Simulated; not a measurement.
# Magnetic state of GdZn from several starts, part 2 of 2

Wanted: the moments of GdZn and the energy of each order that was tried.

Plane-wave spin-polarised DFT; first run at PBE with U = 6 eV on Gd f; each input names its own settings.

So far, largest site moment (μB): step 2 (start 1: ferro +) 7.29; step 3 (run 2 (antiferro q=(1/2,1/2,1/2) +−)) 7.16.

The database entry behind the starting cell differs from later determinations by our own check (about 0.4 % long), so it need not match the best structure at ambient conditions.

**4. Run 3 (antiferro q=(0,1/2,1/2) +−)**

Level of this step: PBE with U = 6 eV on Gd f; plane-wave spin-polarised DFT, collinear, PAW, self-consistent single point; PAW set soft_1.

A self-consistent run from these starting moments shows which magnetic state they lead to.

This order needs a doubled cell of 4 atoms.

This run holds the same structure in another cell (a 7.236 → 3.618 Å, b 5.117 → 7.236 Å, α 60.0 → 45.0°, β 45.0 → 90.0°, γ 45.0 → 90.0°).

input.yaml

```yaml
crystal:
  lattice:
    - [3.618, 0.0, 0.0]
    - [0.0, 7.236, 0.0]
    - [0.0, 3.618, 3.618]
  atoms:
    - { symbol: Gd, position: [0.0, 0.0, 0.0], spin: 7.0 }
    - { symbol: Gd, position: [0.0, 0.5, 0.0], spin: -7.0 }
    - { symbol: Zn, position: [0.5, 0.0, 0.5] }
    - { symbol: Zn, position: [0.5, 0.5, 0.5] }
magnetization:
  spin_polarized: true
kpoints:
  mp_grid: { grid: [8, 4, 8] }
hamiltonian:
  xc: pbe
  hubbard:
    sites: [{ species: Gd, l: f, u_eff: 6.0 }]
    projectors: ortho-atomic
  pseudopotentials: { kind: paw, paw: { folder: soft_1 } }
scf:
  occupations: { method: fermi_dirac, width: 0.05 }
  lower_state_search: "off"
checkpoint:
  write: ground.run
  compress: false
  write_wavefunctions: false
  write_every: 100000
```

On the command line:

```sh
$ dft run input.yaml --threads 4 --pin off --max-ram 8192MiB --backend cpu --events-out ev --progress --plain --runs-dir out
```

Numbers of over 12 decimals in the logs are rounded to 6 here.

What it wrote:

```text
[...]
Crystal: 4 atoms, lattice volume = 94.719 Å³
Basis set: ecut = 420 eV, 1877 PW (Γ)
Bands: 45, of which v1, the nominal top of the filled ones, is band 30 counted from 1 (29 counted from 0)
Symmetry: 16 space group operations
[...]
k-points: 45 of 256
[...]
Starting moments: Σ|m| = 14 μB on 2 of 4 sites
[...]
Per-site moments (μB) at R_I (Å): [(7.226037, 1.292478), (-7.226037, 1.292478), (1.3753999038005814e-15, 1.292478), (-1.3753999038005814e-15, 1.292478)]
Free energy (F): -25304.417596 eV
[...]
Internal energy: -25304.370476 eV  (E = F + TS)
E sigma→0 (E₀):  -25304.394036 eV
Entropy (-TS):   -0.047120 eV (-11.780 meV/atom)
Fermi energy:    11.926161 eV
[...]
Occupation matrices written to <dir>
[key lines of the parts left out:]
SCF converged after 20 iterations
Magnetization: 0.0000 μB (30.0000 up, 30.0000 down)
```

Run time: 6.8 s. Hardware: 4 threads of Arm Neoverse V1, shared host; peak memory 0.68 GiB.

Site moment by atom:

```tsv
atom	site moment (μB)
Gd1	7.23
Gd2	-7.23
Zn3	0.00
Zn4	0.00
```

The run ends antiferromagnetic, with moments up to 7.23 μB, 28.0 meV an atom above the first run in free energy.

**5. Start 4: antiferro q=(0,0,1/2) +−**

A self-consistent run from these starting moments shows which magnetic state they lead to.

The cell is doubled to 4 atoms to hold this order.

This run holds the same structure in another cell (b 7.236 → 3.618 Å, c 5.117 → 7.236 Å, α 45.0 → 90.0°).

input.yaml, the sections that differ from step 4:

```yaml
crystal:
  lattice:
    - [3.618, 0.0, 0.0]
    - [0.0, 3.618, 0.0]
    - [0.0, 0.0, 7.236]
  atoms:
    - { symbol: Gd, position: [0.0, 0.0, 0.0], spin: 7.0 }
    - { symbol: Gd, position: [0.0, 0.0, 0.5], spin: -7.0 }
    - { symbol: Zn, position: [0.5, 0.5, 0.25] }
    - { symbol: Zn, position: [0.5, 0.5, 0.75] }
kpoints:
  mp_grid: { grid: [8, 8, 4] }
# magnetization, hamiltonian, scf, checkpoint: as in step 4
```

What it wrote:

```text
[...]
Crystal: 4 atoms, lattice volume = 94.719 Å³
Basis set: ecut = 420 eV, 1841 PW (Γ)
Bands: 45, of which v1, the nominal top of the filled ones, is band 30 counted from 1 (29 counted from 0)
Symmetry: 16 space group operations
[...]
k-points: 45 of 256
[...]
Starting moments: Σ|m| = 14 μB on 2 of 4 sites
[...]
Per-site moments (μB) at R_I (Å): [(7.248202, 1.292478), (-7.248202, 1.292478), (7.321647543256262e-16, 1.292478), (-7.443039444025476e-16, 1.292478)]
Free energy (F): -25304.466756 eV
[...]
Internal energy: -25304.432687 eV  (E = F + TS)
E sigma→0 (E₀):  -25304.449721 eV
Entropy (-TS):   -0.034070 eV (-8.517 meV/atom)
Fermi energy:    11.905766 eV
[...]
Occupation matrices written to <dir>
[key lines of the parts left out:]
SCF converged after 19 iterations
Magnetization: 0.0000 μB (30.0000 up, 30.0000 down)
```

Elapsed: 6.6 s, on 4 threads; peak memory 0.67 GiB.

The run ends antiferromagnetic, with moments up to 7.25 μB, 15.7 meV an atom above the first run in free energy.

**6. The states side by side**

Lowest of the starts tried; no proof of the ground state. Ranking, by row:

```tsv
typed order	final state	order kept	energy over the lowest (meV an atom)	energy (meV a magnetic atom)	largest moment (μB)	net moment (μB a cell)	atoms
ferro +	ferromagnetic	yes	0	0	7.295	7.722	2
antiferro q=(0,0,1/2) +-	antiferromagnetic	yes	15.68	31.36	7.248	0	4
antiferro q=(0,1/2,1/2) +-	antiferromagnetic	yes	27.97	55.94	7.226	0	4
antiferro q=(1/2,1/2,1/2) +-	antiferromagnetic	yes	38.28	76.57	7.159	0	4
```

**7. Check by the couplings**

Couplings from a run on the lowest state (constrained moments), the nearest shells, then any above a tenth of the largest J:

```tsv
pair	distance (Å)	mean J (meV)	range within the shell (meV)
Gd–Gd	3.62	3.04	0
Gd–Gd	5.12	-0.207	0
Gd–Gd	6.27	0.138	0
Gd–Gd	7.24	0.0165	0
Gd–Gd	8.09	0.126	0
Gd–Gd	8.86	0.0747	0
Gd–Gd	10.23	0.163	0
Gd–Gd	10.85	-0.00684	0.18
```

With E = −Σ J e·e over ordered pairs, summed pair by pair out to 11.44 Å, the orders cost (meV a magnetic atom):

```tsv
typed order	self-consistent	from the couplings
ferro +	0.0	0.0
antiferro q=(0,0,1/2) +-	31.4	16.4
antiferro q=(0,1/2,1/2) +-	55.9	28.2
antiferro q=(1/2,1/2,1/2) +-	76.6	44.3
```

**8. Outcome**

```json
{
  "lowest state found": "ferromagnetic (typed ferro +)",
  "largest site moment in that state": "7.29 μB",
  "net moment a cell in that state": "7.72 μB",
  "next state": "antiferromagnetic, 31.4 meV a magnetic atom higher"
}
```

Of the runs that finished, the ferromagnetic state from the start «ferro +» lies lowest, with moments up to 7.29 μB, 31 meV a magnetic atom below the next, an antiferromagnetic state. The moments on Gd change by no more than 2 % between the orders, so they keep their size. The couplings rank the orders as the self-consistent runs do; the largest miss is 32.3 meV, on an order at 76.6 meV.

**Limits.** Only free energies at a smearing of 0.05 eV are compared; with states at the Fermi level the differences shift at zero width. Only 4 distinct end states were reached, which is no proof of the ground state: further patterns and wavevectors are not in the ranking. The cell is a database entry; whether it is the phase that this substance takes at low temperature was not checked, so the results belong to this structure alone. The program's own search for lower states was off in the run that this rests on. The 4f shell is half filled, so it carries no orbital moment to first order.

[Logs and program files are shortened in this print: banners, set-up blocks, solver, clock and traceback lines can be left out without a mark of their own.]

[Logs are printed without paths, hosts, clocks, repeated set-up lines and the standing remarks that a program may print on its own settings, such as how far it seeks lower states.]

[Hosts, paths, dates, database ids (printed as entryN), source tags and the programs' standing remarks are cut or masked in the printed files.]

[Where a cell is said to come from a database of computed structures, the database is the Materials Project.]
